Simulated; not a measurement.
## Magnetic state of NaNiO2 from several starts

Aim: find out whether NaNiO2 carries moments, and which collinear order costs least.

Method: PBEsol with U = 6 eV on Ni d; plane-wave spin-polarised DFT, collinear, default PAW files, self-consistent single point.

**What experiment says.**

“Ordering and Spin Waves in NaNiO2 : A Stacked Quantum Ferromagnet” (2004, arxiv:cond-mat/0409727) reports for NaNiO2, monoclinic Jahn-Teller distorted layered structure, by neutron diffraction (30 g polycrystalline, solid-state synthesis in O2): moment (ordered moment per Ni, approximate) about 1 μB [only stated as consistent with modelling of very weak magnetic Bragg peaks; no refined …].

### Step 1. The starting structure

Symmetry: C2/m, No. 12, monoclinic system. Conventional cell: a = 5.330 Å, b = 2.860 Å, c = 5.590 Å, α = 90.00°, β = 110.50°, γ = 90.00°. Nearest to Na lie 6 O at 2.29 to 2.34 Å. Nearest to Ni lie 6 O at 1.95 to 2.17 Å. O has 3 Ni at 1.95 to 2.17 Å and 3 Na at 2.29 to 2.34 Å nearest. Farther neighbours and most contacts between anions are not listed.

As a file:

```cif
data_structure
_symmetry_space_group_name_H-M 'P 1'
_symmetry_Int_Tables_number 1
_cell_length_a 3.0244
_cell_length_b 3.0244
_cell_length_c 5.5900
_cell_angle_alpha 107.974
_cell_angle_beta 107.974
_cell_angle_gamma 56.435
_cell_volume 39.91
loop_
_atom_site_label
_atom_site_type_symbol
_atom_site_fract_x
_atom_site_fract_y
_atom_site_fract_z
_atom_site_occupancy
Na1 Na 0.50000 0.50000 0.50000 1
Ni2 Ni 0.00000 0.00000 0.00000 1
O3 O 0.27800 0.27800 0.79500 1
O4 O 0.72200 0.72200 0.20500 1
```

### Step 2. Order 1, typed as ferro +

A self-consistent run from these starting moments shows which magnetic state they lead to.

All moments start parallel, the simplest order.

File input.yaml:

```yaml
crystal:
  lattice:
    - [2.665, -1.43, 0.0]
    - [2.665, 1.43, 0.0]
    - [-1.9576592612, 0.0, 5.2359975379]
  atoms:
    - { symbol: Na, position: [0.5, 0.5, 0.5] }
    - { symbol: Ni, position: [0.0, 0.0, 0.0], spin: 2.0 }
    - { symbol: O, position: [0.278, 0.278, 0.795] }
    - { symbol: O, position: [0.722, 0.722, 0.205] }
magnetization:
  spin_polarized: true
kpoints:
  mp_grid: { grid: [12, 12, 6] }
hamiltonian:
  xc: pbesol
  hubbard:
    sites: [{ species: Ni, l: d, u_eff: 6.0 }]
    projectors: ortho-atomic
scf:
  occupations: { method: fermi_dirac, width: 0.05 }
checkpoint:
  write: ground.run
  compress: false
  write_wavefunctions: false
  write_every: 100000
```

Started as:

```
dft run input.yaml --threads 4 --pin off --max-ram 8192MiB --backend cpu --events-out ev --progress --plain --runs-dir out
```

Numbers of over 12 decimals in the logs are rounded to 6 here.

The program printed:

```text
Engine: dft, x86_64-unknown-linux-gnu
Pseudopotentials: kind: paw
Pseudopotential: Na, paw, valence charge 9, recommended cutoff 420 eV (normal), Na.paw
Pseudopotential: Ni, paw, valence charge 18, recommended cutoff 420 eV (normal), Ni.paw
Pseudopotential: O, paw, valence charge 6, recommended cutoff 420 eV (normal), O.paw
Functional definition: PBEsol
  exchange = pbesol_x
  correlation = pbesol_c
Crystal: 4 atoms, lattice volume = 39.908 Å³
Basis set: ecut = 420 eV, 775 PW (Γ)
Bands: 25, of which v1, the nominal top of the filled ones, is band 20 counted from 1 (19 counted from 0)
Symmetry: 4 space group operations
Space group: C2/m (ITA 12), of the structure as read, at distance tolerance 3.4e-5 Å
Magnetic group: BNS 12.58 (UNI 65), of the structure as read, at distance tolerance 3.4e-5 Å
k-points: 242 of 864
Non-local potential: Na, projectors of the file, l = 0: 3, l = 1: 2, l = 2: 1
Non-local potential: Ni, projectors of the file, l = 0: 3, l = 1: 2, l = 2: 3, l = 3: 1
Non-local potential: O, projectors of the file, l = 0: 2, l = 1: 2, l = 2: 1
PAW form: soft (Blöchl's): semilocal exchange-correlation on the pseudo side does not see the compensation charge
PAW frozen core: Na, regenerated for the run's functional, and the local potential with it (the file was generated under x = pbe(κ = 0.804, μ = 0.219515), c = pbe(β = 0.066725))
PAW frozen core: Ni, regenerated for the run's functional, and the local potential with it (the file was generated under x = pbe(κ = 0.804, μ = 0.219515), c = pbe(β = 0.066725))
PAW frozen core: O, regenerated for the run's functional, and the local potential with it (the file was generated under x = pbe(κ = 0.804, μ = 0.219515), c = pbe(β = 0.066725))
PAW one-centre angular grid: Na, 110 points (default); XC on 64 Gauss nodes
PAW one-centre angular grid: Ni, 590 points (default); XC on 64 Gauss nodes
PAW one-centre angular grid: O, 110 points (default); XC on 64 Gauss nodes
Initial density: superposition of atomic densities (chi_scale 0.1, normalization cell, long waves kept (reshape's long-wave potential 0.10 eV rms))
Starting moments: Σ|m| = 2 μB on 1 of 4 sites
Initial wavefunctions: pseudopotential atomic-orbital guess
Functional: x = pbesol(κ = 0.804, μ = 0.123457), c = pbesol(β = 0.046)
SCF iter   1: F=—  HF=-8401.965768 eV  |F-HF|=—  |Δ(HF+E_count)|=         —  Δρ=2.60e-1 (↑7.67e-2 ↓2.60e-1)  dr2=3.11e1  dr2_m=4.03e0  M=0.895 μB ∫|m|=0.908 μB  β_m=0.30  ethr=3.10e-3  ⟨swp⟩=5.2  Hψ=46650  notcnv=0
preconditioner: auto → Kerker (q_TF=auto, 2.718 Å⁻¹)  [metal: Δε(μ)=0.001 eV  Ē_g=17.827 eV  σ=0.050 eV  W_gap=0.00  n_scr=16 (ndim 8)  ℏωp=31.7 eV  f_vac=0.000  D(μ)=2.49/eV (n_scr^D=28)]
spin=Collinear: Kerker preconditioning applied to the charge; magnetization (m = ρ↑ − ρ↓) channel mixes plain (no charge-response kernel on spin).
SCF iter   2: F=—  HF=-8398.704110 eV  |F-HF|=—  |Δ(HF+E_count)|=    3.26e0  Δρ=6.08e-2 (↑6.08e-2 ↓5.12e-2)  dr2=1.81e0  dr2_m=2.50e-1  M=1.299 μB ∫|m|=1.382 μB  β_m=0.30  ethr=3.10e-3  ⟨swp⟩=3.3  Hψ=30981  notcnv=0  defer=63
SCF iter   3: F=—  HF=-8398.973625 eV  |F-HF|=—  |Δ(HF+E_count)|=   2.70e-1  Δρ=4.49e-2 (↑3.87e-2 ↓4.49e-2)  dr2=6.58e-1  dr2_m=3.28e-1  M=1.000 μB ∫|m|=1.224 μB  β_m=0.30  ethr=3.10e-3  ⟨swp⟩=2.8  Hψ=24418  notcnv=0  defer=251
SCF iter   4: F=—  HF=-8399.259479 eV  |F-HF|=—  |Δ(HF+E_count)|=   2.86e-1  Δρ=2.32e-2 (↑1.87e-2 ↓2.32e-2)  dr2=1.31e-1  dr2_m=1.32e-1  M=1.000 μB ∫|m|=1.278 μB  β_m=1.00  ethr=1.69e-3  ⟨swp⟩=2.7  Hψ=27556  notcnv=0  defer=290
SCF iter   5: F=—  HF=-8399.476995 eV  |F-HF|=—  |Δ(HF+E_count)|=   2.18e-1  Δρ=1.96e-2 (↑1.31e-2 ↓1.96e-2)  dr2=4.54e-1  dr2_m=8.60e-3  M=1.000 μB ∫|m|=1.340 μB  β_m=1.00  ethr=3.37e-4  ⟨swp⟩=2.6  Hψ=24039  notcnv=0  defer=290
SCF iter   6: F=—  HF=-8399.581495 eV  |F-HF|=—  |Δ(HF+E_count)|=   1.05e-1  Δρ=6.02e-3 (↑6.02e-3 ↓5.46e-3)  dr2=6.55e-2  dr2_m=4.65e-4  M=1.000 μB ∫|m|=1.355 μB  β_m=1.00  ethr=3.37e-4  ⟨swp⟩=2.9  Hψ=21114  notcnv=0  defer=303
SCF iter   7: F=—  HF=-8399.641270 eV  |F-HF|=—  |Δ(HF+E_count)|=   5.98e-2  Δρ=3.36e-3 (↑3.36e-3 ↓3.20e-3)  dr2=1.30e-2  dr2_m=7.47e-5  M=1.000 μB ∫|m|=1.361 μB  β_m=0.30  ethr=1.68e-4  ⟨swp⟩=2.2  Hψ=21336  notcnv=0  defer=321
Mixer restart at iter 7: flushing history
spin-set hold released at iteration 7 (site moments contracting): the magnetisation degrees of freedom join the quasi-Newton model from the next iteration; the mixer history was flushed
SCF iter   8: F=—  HF=-8399.684055 eV  |F-HF|=—  |Δ(HF+E_count)|=   4.28e-2  Δρ=2.99e-3 (↑1.81e-3 ↓2.99e-3)  dr2=1.44e-2  dr2_m=8.15e-4  M=1.000 μB ∫|m|=1.376 μB  β_m=0.65  ethr=3.33e-5  ⟨swp⟩=1.6  Hψ=13497  notcnv=0  defer=318
SCF iter   9: F=—  HF=-8399.734141 eV  |F-HF|=—  |Δ(HF+E_count)|=   5.01e-2  Δρ=4.70e-3 (↑4.70e-3 ↓2.45e-3)  dr2=1.10e-2  dr2_m=1.55e-3  M=1.000 μB ∫|m|=1.404 μB  β_m=0.73  ethr=3.33e-5  ⟨swp⟩=2.0  Hψ=23061  notcnv=0  defer=318
[...]
SCF iter  11: F=—  HF=-8399.739052 eV  |F-HF|=—  |Δ(HF+E_count)|=   1.84e-3  Δρ=1.32e-3 (↑1.32e-3 ↓1.25e-3)  dr2=1.76e-3  dr2_m=4.28e-4  M=1.000 μB ∫|m|=1.446 μB  β_m=0.92  ethr=2.82e-5  ⟨swp⟩=2.1  Hψ=17222  notcnv=0  defer=318
SCF iter  12: F=—  HF=-8399.739044 eV  |F-HF|=—  |Δ(HF+E_count)|=   8.08e-6  Δρ=7.43e-4 (↑7.43e-4 ↓5.63e-4)  dr2=5.07e-4  dr2_m=8.18e-5  M=1.000 μB ∫|m|=1.463 μB  β_m=0.87  ethr=4.53e-6  ⟨swp⟩=2.3  Hψ=17868  notcnv=0  defer=318
SCF iter  13: F=—  HF=-8399.739004 eV  |F-HF|=—  |Δ(HF+E_count)|=   3.96e-5  Δρ=5.26e-4 (↑1.19e-4 ↓5.26e-4)  dr2=1.58e-4  dr2_m=1.74e-5  M=1.000 μB ∫|m|=1.474 μB  β_m=0.94  ethr=1.30e-6  ⟨swp⟩=2.2  Hψ=16408  notcnv=0  defer=318
SCF iter  14: F=—  HF=-8399.739025 eV  |F-HF|=—  |Δ(HF+E_count)|=   2.08e-5  Δρ=3.25e-4 (↑1.40e-4 ↓3.25e-4)  dr2=5.96e-5  dr2_m=3.87e-6  M=1.000 μB ∫|m|=1.479 μB  β_m=0.94  ethr=4.05e-7  ⟨swp⟩=2.2  Hψ=17655  notcnv=0  defer=318
SCF iter  15: F=—  HF=-8399.739025 eV  |F-HF|=—  |Δ(HF+E_count)|=   3.30e-7  Δρ=9.52e-5 (↑9.52e-5 ↓3.38e-5)  dr2=5.00e-6  dr2_m=6.28e-7  M=1.000 μB ∫|m|=1.482 μB  β_m=0.97  ethr=1.53e-7  ⟨swp⟩=2.0  Hψ=16322  notcnv=0  defer=318
SCF iter  16: F=—  HF=-8399.739027 eV  |F-HF|=—  |Δ(HF+E_count)|=   1.18e-6  Δρ=6.03e-5 (↑6.03e-5 ↓2.60e-5)  dr2=2.62e-6  dr2_m=1.80e-7  M=1.000 μB ∫|m|=1.483 μB  β_m=0.98  ethr=1.28e-8  ⟨swp⟩=2.0  Hψ=13292  notcnv=0  defer=318
SCF iter  17: F=—  HF=-8399.739027 eV  |F-HF|=—  |Δ(HF+E_count)|=   9.71e-8  Δρ=1.82e-5 (↑1.82e-5 ↓1.46e-5)  dr2=4.77e-7  dr2_m=4.39e-8  M=1.000 μB ∫|m|=1.484 μB  β_m=0.99  ethr=6.72e-9  ⟨swp⟩=2.0  Hψ=16074  notcnv=0  defer=318
SCF iter  18: F=-8399.739027 eV  HF=-8399.739027 eV  |F-HF|=4.22e-9  |Δ(HF+E_count)|=   2.62e-9  Δρ=4.79e-6 (↑3.37e-6 ↓4.79e-6)  dr2=1.53e-8  dr2_m=7.99e-10  M=1.000 μB ∫|m|=1.484 μB  ethr=2.56e-10  ⟨swp⟩=1.5  Hψ=33480  notcnv=0
SCF 1 converged in 18 iterations: F = -8399.739027 eV  dr2 = 1.53e-8
  greatest PAW one-centre occupation: 1.001 electrons in one spin orbital (limit 2), on the Ni atom at site 1 (counted from 0), in its partial waves of l = 1
Symmetry: 2 space group operations
k-points: 436 of 864
Initial density: read from a saved state, or passed on in memory by an earlier SCF of this step, an earlier step, the calling program or the single point that the run made first
Starting moments: Σ|m| = 2 μB on 1 of 4 sites; this step starts from the density that it was given
Initial wavefunctions: those read from a saved state, or passed on in memory by an earlier step or the calling program
iter 1 solved again at ethr=3.94e-11 eV; its pass at ethr=2.56e-6 eV (dr2=1.54e-8 eV) is discarded
SCF iter   1: F=—  HF=-8399.739027 eV  |F-HF|=—  |Δ(HF+E_count)|=         —  Δρ=4.83e-6 (↑3.37e-6 ↓4.83e-6)  dr2=1.54e-8  dr2_m=8.17e-10  M=1.000 μB ∫|m|=1.484 μB  ethr=3.94e-11  ⟨swp⟩=1.0  Hψ=110655  notcnv=0
preconditioner: auto → Kerker (q_TF=auto, 2.718 Å⁻¹)  [metal: Δε(μ)=0.018 eV  Ē_g=17.282 eV  σ=0.050 eV  W_gap=0.09  n_scr=16 (ndim 8)  ℏωp=31.7 eV  f_vac=0.055  D(μ)=0.40/eV (n_scr^D=2)]
spin=Collinear: Kerker preconditioning applied to the charge; magnetization (m = ρ↑ − ρ↓) channel mixes plain (no charge-response kernel on spin).
an SCF along what the orbitals of the run's state read of its open shells (or to have them read: on a GPU, or by another smearing), with 2 of the crystal's symmetry operations given up (436 k-points in place of 242), reached no lower state that the run goes on to. This is no proof of a minimum
SCF converged after 18 iterations
Magnetization: 1.0000 μB (20.0000 up, 19.0000 down)
Absolute magnetization: 1.4910 μB (∫|ρ↑−ρ↓|, with the PAW one-centre terms)
Spin contamination: 0.1545 ħ² per cell (⟨S²⟩ above its minimum at these occupations)
Per-site moments (μB) at R_I (Å): [(0.00115791, 0.945011), (1.139127, 0.805007), (-0.086632, 0.805007), (-0.086632, 0.805007)]
Free energy (F): -8399.739027 eV
Harris-Foulkes:  -8399.739027 eV  (|F-HF|=4.22e-9)
Internal energy: -8399.735415 eV  (E = F + TS)
E sigma→0 (E₀):  -8399.737221 eV
Entropy (-TS):   -0.003612 eV (-0.903 meV/atom)
Fermi energy:    8.827468 eV
--- Per-component energies (eV) ---
  E_band       = -610.947546
  E_kinetic    = 744.846949
  E_local      = -6193.114206  (includes V_loc(G=0)·N_el)
  E_nonlocal   = 848.395492
  E_hartree    = 2488.940183
  E_xc         = -267.192812
  E_vxc        = -344.181584  (∫ρ·V_xc dr)
  E_hubbard    = 1.861943  (on-site DFT+U / exact-exchange correction)
  E_vhub       = -21.145614  (the Hubbard potential's part of the band-sum identity)
  E_paw        = -2147.979501  (= ΣΔE_a)
  E_vpaw       = -623.637157  (= ΣTr[D̂ρ^β])
  E_aug_tail   = 0.005088  (compensation charges beyond the density's cutoff)
  E_ewald      = -3875.821109
  E_core_change = 0.322558  (= ΣΔE_core)
  E_smearing   = -0.003612  (= −TS)
  E_closure    = -0.000000  (closes the sum)
  Σ components = -8399.739027   (vs F -8399.739027, Δ=0.00e0)
Occupation matrices written to <dir>
```

Run time: 23 s. Hardware: 4 threads of Intel Xeon at 2.70GHz, shared host; peak memory 1.7 GiB; 76 s of CPU time.

Reading the cycles: dr2 is the Hartree energy of the density residual (eV), the measure of convergence; HF is the Harris–Foulkes estimate of the energy, which meets the free energy F at convergence.

Site moment by atom:

```tsv
atom	site moment (μB)
Na1	0.00
Ni2	1.14
O3	-0.09
O4	-0.09
```

The run ends ferromagnetic, with moments up to 1.14 μB.

### Step 3. Run 2 (antiferro q=(0,1/2,0) +−)

Wavevectors q are in fractions of the reciprocal vectors of the first cell as typed.

Opposed moments come next; the k mesh has the same density, so that energies compare.

The shells start from the occupation matrices of the lowest run so far, in the hope that the orders share one orbital state.

The cell is doubled to 8 atoms to hold this order.

File input.yaml:

```yaml
crystal:
  lattice:
    - [2.665, -1.43, 0.0]
    - [5.33, 2.86, 0.0]
    - [-1.9576592612, 0.0, 5.2359975379]
  atoms:
    - { symbol: Na, position: [0.5, 0.25, 0.5] }
    - { symbol: Na, position: [0.5, 0.75, 0.5] }
    - { symbol: Ni, position: [0.0, 0.0, 0.0], spin: 2.0 }
    - { symbol: Ni, position: [0.0, 0.5, 0.0], spin: -2.0 }
    - { symbol: O, position: [0.278, 0.139, 0.795] }
    - { symbol: O, position: [0.278, 0.639, 0.795] }
    - { symbol: O, position: [0.722, 0.361, 0.205] }
    - { symbol: O, position: [0.722, 0.861, 0.205] }
magnetization:
  spin_polarized: true
kpoints:
  mp_grid: { grid: [12, 6, 6] }
hamiltonian:
  xc: pbesol
  hubbard:
    occupation_matrices:
      a1_more:
        matrix:
          - [0.9975, -0.0012, 0.0, -0.0002, 0.0]
          - [-0.0012, 0.9921, 0.0, -0.0038, 0.0]
          - [0.0, 0.0, 0.8166, 0.0, 0.1186]
          - [-0.0002, -0.0038, 0.0, 0.9944, 0.0]
          - [0.0, 0.0, 0.1186, 0.0, 0.9199]
      a1_less:
        matrix:
          - [0.9948, 0.0312, 0.0, 0.0251, 0.0]
          - [0.0312, 0.5231, 0.0, -0.3784, 0.0]
          - [0.0, 0.0, 0.5766, 0.0, 0.3027]
          - [0.0251, -0.3784, 0.0, 0.6952, 0.0]
          - [0.0, 0.0, 0.3027, 0.0, 0.7791]
    sites:
      - { site: 2, l: d, u_eff: 6.0, starting_ns: [{ spin: up, occupation_matrix: a1_more }, { spin: down, occupation_matrix: a1_less }] }
      - { site: 3, l: d, u_eff: 6.0, starting_ns: [{ spin: up, occupation_matrix: a1_less }, { spin: down, occupation_matrix: a1_more }] }
    projectors: ortho-atomic
scf:
  occupations: { method: fermi_dirac, width: 0.05 }
  lower_state_search: "off"
checkpoint:
  write: ground.run
  compress: false
  write_wavefunctions: false
  write_every: 100000
```

The program printed:

```text
[...]
Crystal: 8 atoms, lattice volume = 79.816 Å³
Basis set: ecut = 420 eV, 1561 PW (Γ)
Bands: 50, of which v1, the nominal top of the filled ones, is band 39 counted from 1 (38 counted from 0)
Symmetry: 2 space group operations
[...]
k-points: 220 of 432
[...]
Starting moments: Σ|m| = 4 μB on 2 of 8 sites
Starting magnetic order: antiferromagnet; a translation exchanges its spin sublattices: spin-degenerate at every k-point
[...]
the translation (0, 0.5, 0) carries every atom to within crystal.symmetry.tolerance of an atom of its element with the starting moment reversed, but both spin channels are solved: the dense FFT box has an odd point count along it
SCF iter   1: F=—  HF=-16804.481684 eV  |F-HF|=—  |Δ(HF+E_count)|=         —  Δρ=1.50e-1 (↑1.50e-1 ↓1.50e-1)  dr2=3.78e1  dr2_m=4.58e0  M=-0.000 μB ∫|m|=2.044 μB  β_m=0.30  ethr=3.10e-3  ⟨swp⟩=5.9  Hψ=75767  notcnv=0  defer=43
[...]
SCF iter   2: F=—  HF=-16800.042100 eV  |F-HF|=—  |Δ(HF+E_count)|=    4.44e0  Δρ=6.16e-2 (↑6.16e-2 ↓6.16e-2)  dr2=3.64e0  dr2_m=1.00e0  M=0.000 μB ∫|m|=2.784 μB  β_m=0.30  ethr=3.10e-3  ⟨swp⟩=3.2  Hψ=49900  notcnv=0  defer=1146
[...]
spin=Collinear: Resta preconditioning applied to the charge; magnetization (m = ρ↑ − ρ↓) channel mixes plain (no charge-response kernel on spin).
SCF iter   3: F=—  HF=-16799.568368 eV  |F-HF|=—  |Δ(HF+E_count)|=   4.74e-1  Δρ=3.78e-2 (↑3.78e-2 ↓3.78e-2)  dr2=1.22e0  dr2_m=4.71e-1  M=0.000 μB ∫|m|=2.778 μB  β_m=0.30  ethr=3.10e-3  ⟨swp⟩=2.9  Hψ=37335  notcnv=0  defer=1670
[...]
SCF iter  19: F=-16799.456860 eV  HF=-16799.456861 eV  |F-HF|=5.31e-8  |Δ(HF+E_count)|=   3.21e-8  Δρ=5.74e-6 (↑5.74e-6 ↓5.49e-6)  dr2=6.58e-8  dr2_m=2.18e-9  M=0.000 μB ∫|m|=2.820 μB  ethr=8.65e-11  ⟨swp⟩=2.0  Hψ=58288  notcnv=0
SCF 1 converged in 19 iterations: F = -16799.456860 eV  dr2 = 6.58e-8
[...]
SCF converged after 19 iterations
Magnetization: 0.0000 μB (39.0000 up, 39.0000 down)
Absolute magnetization: 2.8348 μB (∫|ρ↑−ρ↓|, with the PAW one-centre terms)
[...]
Per-site moments (μB) at R_I (Å): [(-5.510434673925205e-8, 0.945011), (-5.51043469684138e-8, 0.945011), (1.094991, 0.805007), (-1.094987, 0.805007), (0.063074, 0.805007), (-0.063072, 0.805007), (-0.063072, 0.805007), (0.063074, 0.805007)]
Free energy (F): -16799.456860 eV
[...]
Internal energy: -16799.452725 eV  (E = F + TS)
E sigma→0 (E₀):  -16799.454793 eV
Entropy (-TS):   -0.004135 eV (-0.517 meV/atom)
Fermi energy:    8.813538 eV
[...]
--- Specified on-site occupations, and those of the state reported ---
  electrons in the specified blocks: 16.5786 specified, 16.5860 found
  site 3 (l=d) ↓: largest change of an orbital's occupation 0.0272; electrons 4.7205 specified, 4.7000 found; spectral distance 0.0254
  site 2 (l=d) ↑: largest change of an orbital's occupation 0.0272; electrons 4.7205 specified, 4.7000 found; spectral distance 0.0254
[...]
Occupation matrices written to <dir>
```

The job ended after 54 s (4 threads; peak memory 1.6 GiB).

Site moment by atom:

```tsv
atom	site moment (μB)
Na1	0.00
Na2	0.00
Ni3	1.09
Ni4	-1.09
O5	0.06
O6	-0.06
O7	-0.06
O8	0.06
```

The run ends antiferromagnetic, with moments up to 1.09 μB, 2.65 meV an atom above the first run in free energy.

### Step 4. Run 3 (antiferro q=(0,0,1/2) +−)

A self-consistent run from these starting moments shows which magnetic state they lead to.

The shells start from the occupation matrices of the lowest run so far, in the hope that the orders share one orbital state.

This order needs a doubled cell of 8 atoms.

This run holds the same structure in another cell (b 6.049 → 3.024 Å, c 5.590 → 11.180 Å).

input.yaml, the sections that differ from step 3:

```yaml
crystal:
  lattice:
    - [2.665, -1.43, 0.0]
    - [2.665, 1.43, 0.0]
    - [-3.9153185224, 0.0, 10.4719950758]
  atoms:
    - { symbol: Na, position: [0.5, 0.5, 0.25] }
    - { symbol: Na, position: [0.5, 0.5, 0.75] }
    - { symbol: Ni, position: [0.0, 0.0, 0.0], spin: 2.0 }
    - { symbol: Ni, position: [0.0, 0.0, 0.5], spin: -2.0 }
    - { symbol: O, position: [0.278, 0.278, 0.3975] }
    - { symbol: O, position: [0.278, 0.278, 0.8975] }
    - { symbol: O, position: [0.722, 0.722, 0.1025] }
    - { symbol: O, position: [0.722, 0.722, 0.6025] }
kpoints:
  mp_grid: { grid: [12, 12, 3] }
# magnetization, hamiltonian, scf, checkpoint: as in step 3
```

The program printed:

```text
[...]
Crystal: 8 atoms, lattice volume = 79.816 Å³
Basis set: ecut = 420 eV, 1543 PW (Γ)
Bands: 50, of which v1, the nominal top of the filled ones, is band 39 counted from 1 (38 counted from 0)
Symmetry: 4 space group operations
[...]
k-points: 121 of 432
[...]
Starting moments: Σ|m| = 4 μB on 2 of 8 sites
[...]
Free energy (F): -16799.472292 eV
[...]
Internal energy: -16799.465971 eV  (E = F + TS)
E sigma→0 (E₀):  -16799.469132 eV
Entropy (-TS):   -0.006320 eV (-0.790 meV/atom)
Fermi energy:    8.854944 eV
[...]
--- Specified on-site occupations, and those of the state reported ---
  electrons in the specified blocks: 16.5786 specified, 16.5804 found
[...]
Occupation matrices written to <dir>
[key lines of the parts left out:]
SCF converged after 18 iterations
Magnetization: 0.0000 μB (39.0000 up, 39.0000 down)
```

Elapsed: 30 s, on 4 threads; peak memory 1.1 GiB; 1.8 min of CPU time.

Site moment by atom:

```tsv
atom	site moment (μB)
Na1	0.00
Na2	0.00
Ni3	1.13
Ni4	-1.13
O5	0.08
O6	-0.08
O7	-0.08
O8	0.08
```

The run ends antiferromagnetic, with moments up to 1.13 μB, 0.720 meV an atom above the first run in free energy.

[end of part 1 of 2]

[Logs and program files are shortened in this print: banners, set-up blocks, solver, clock and traceback lines can be left out without a mark of their own.]

[Logs are printed without paths, hosts, clocks, repeated set-up lines and the standing remarks that a program may print on its own settings, such as how far it seeks lower states.]

[Hosts, paths, dates, database ids (printed as entryN), source tags and the programs' standing remarks are cut or masked in the printed files.]

[Where a cell is said to come from a database of computed structures, the database is the Materials Project.]
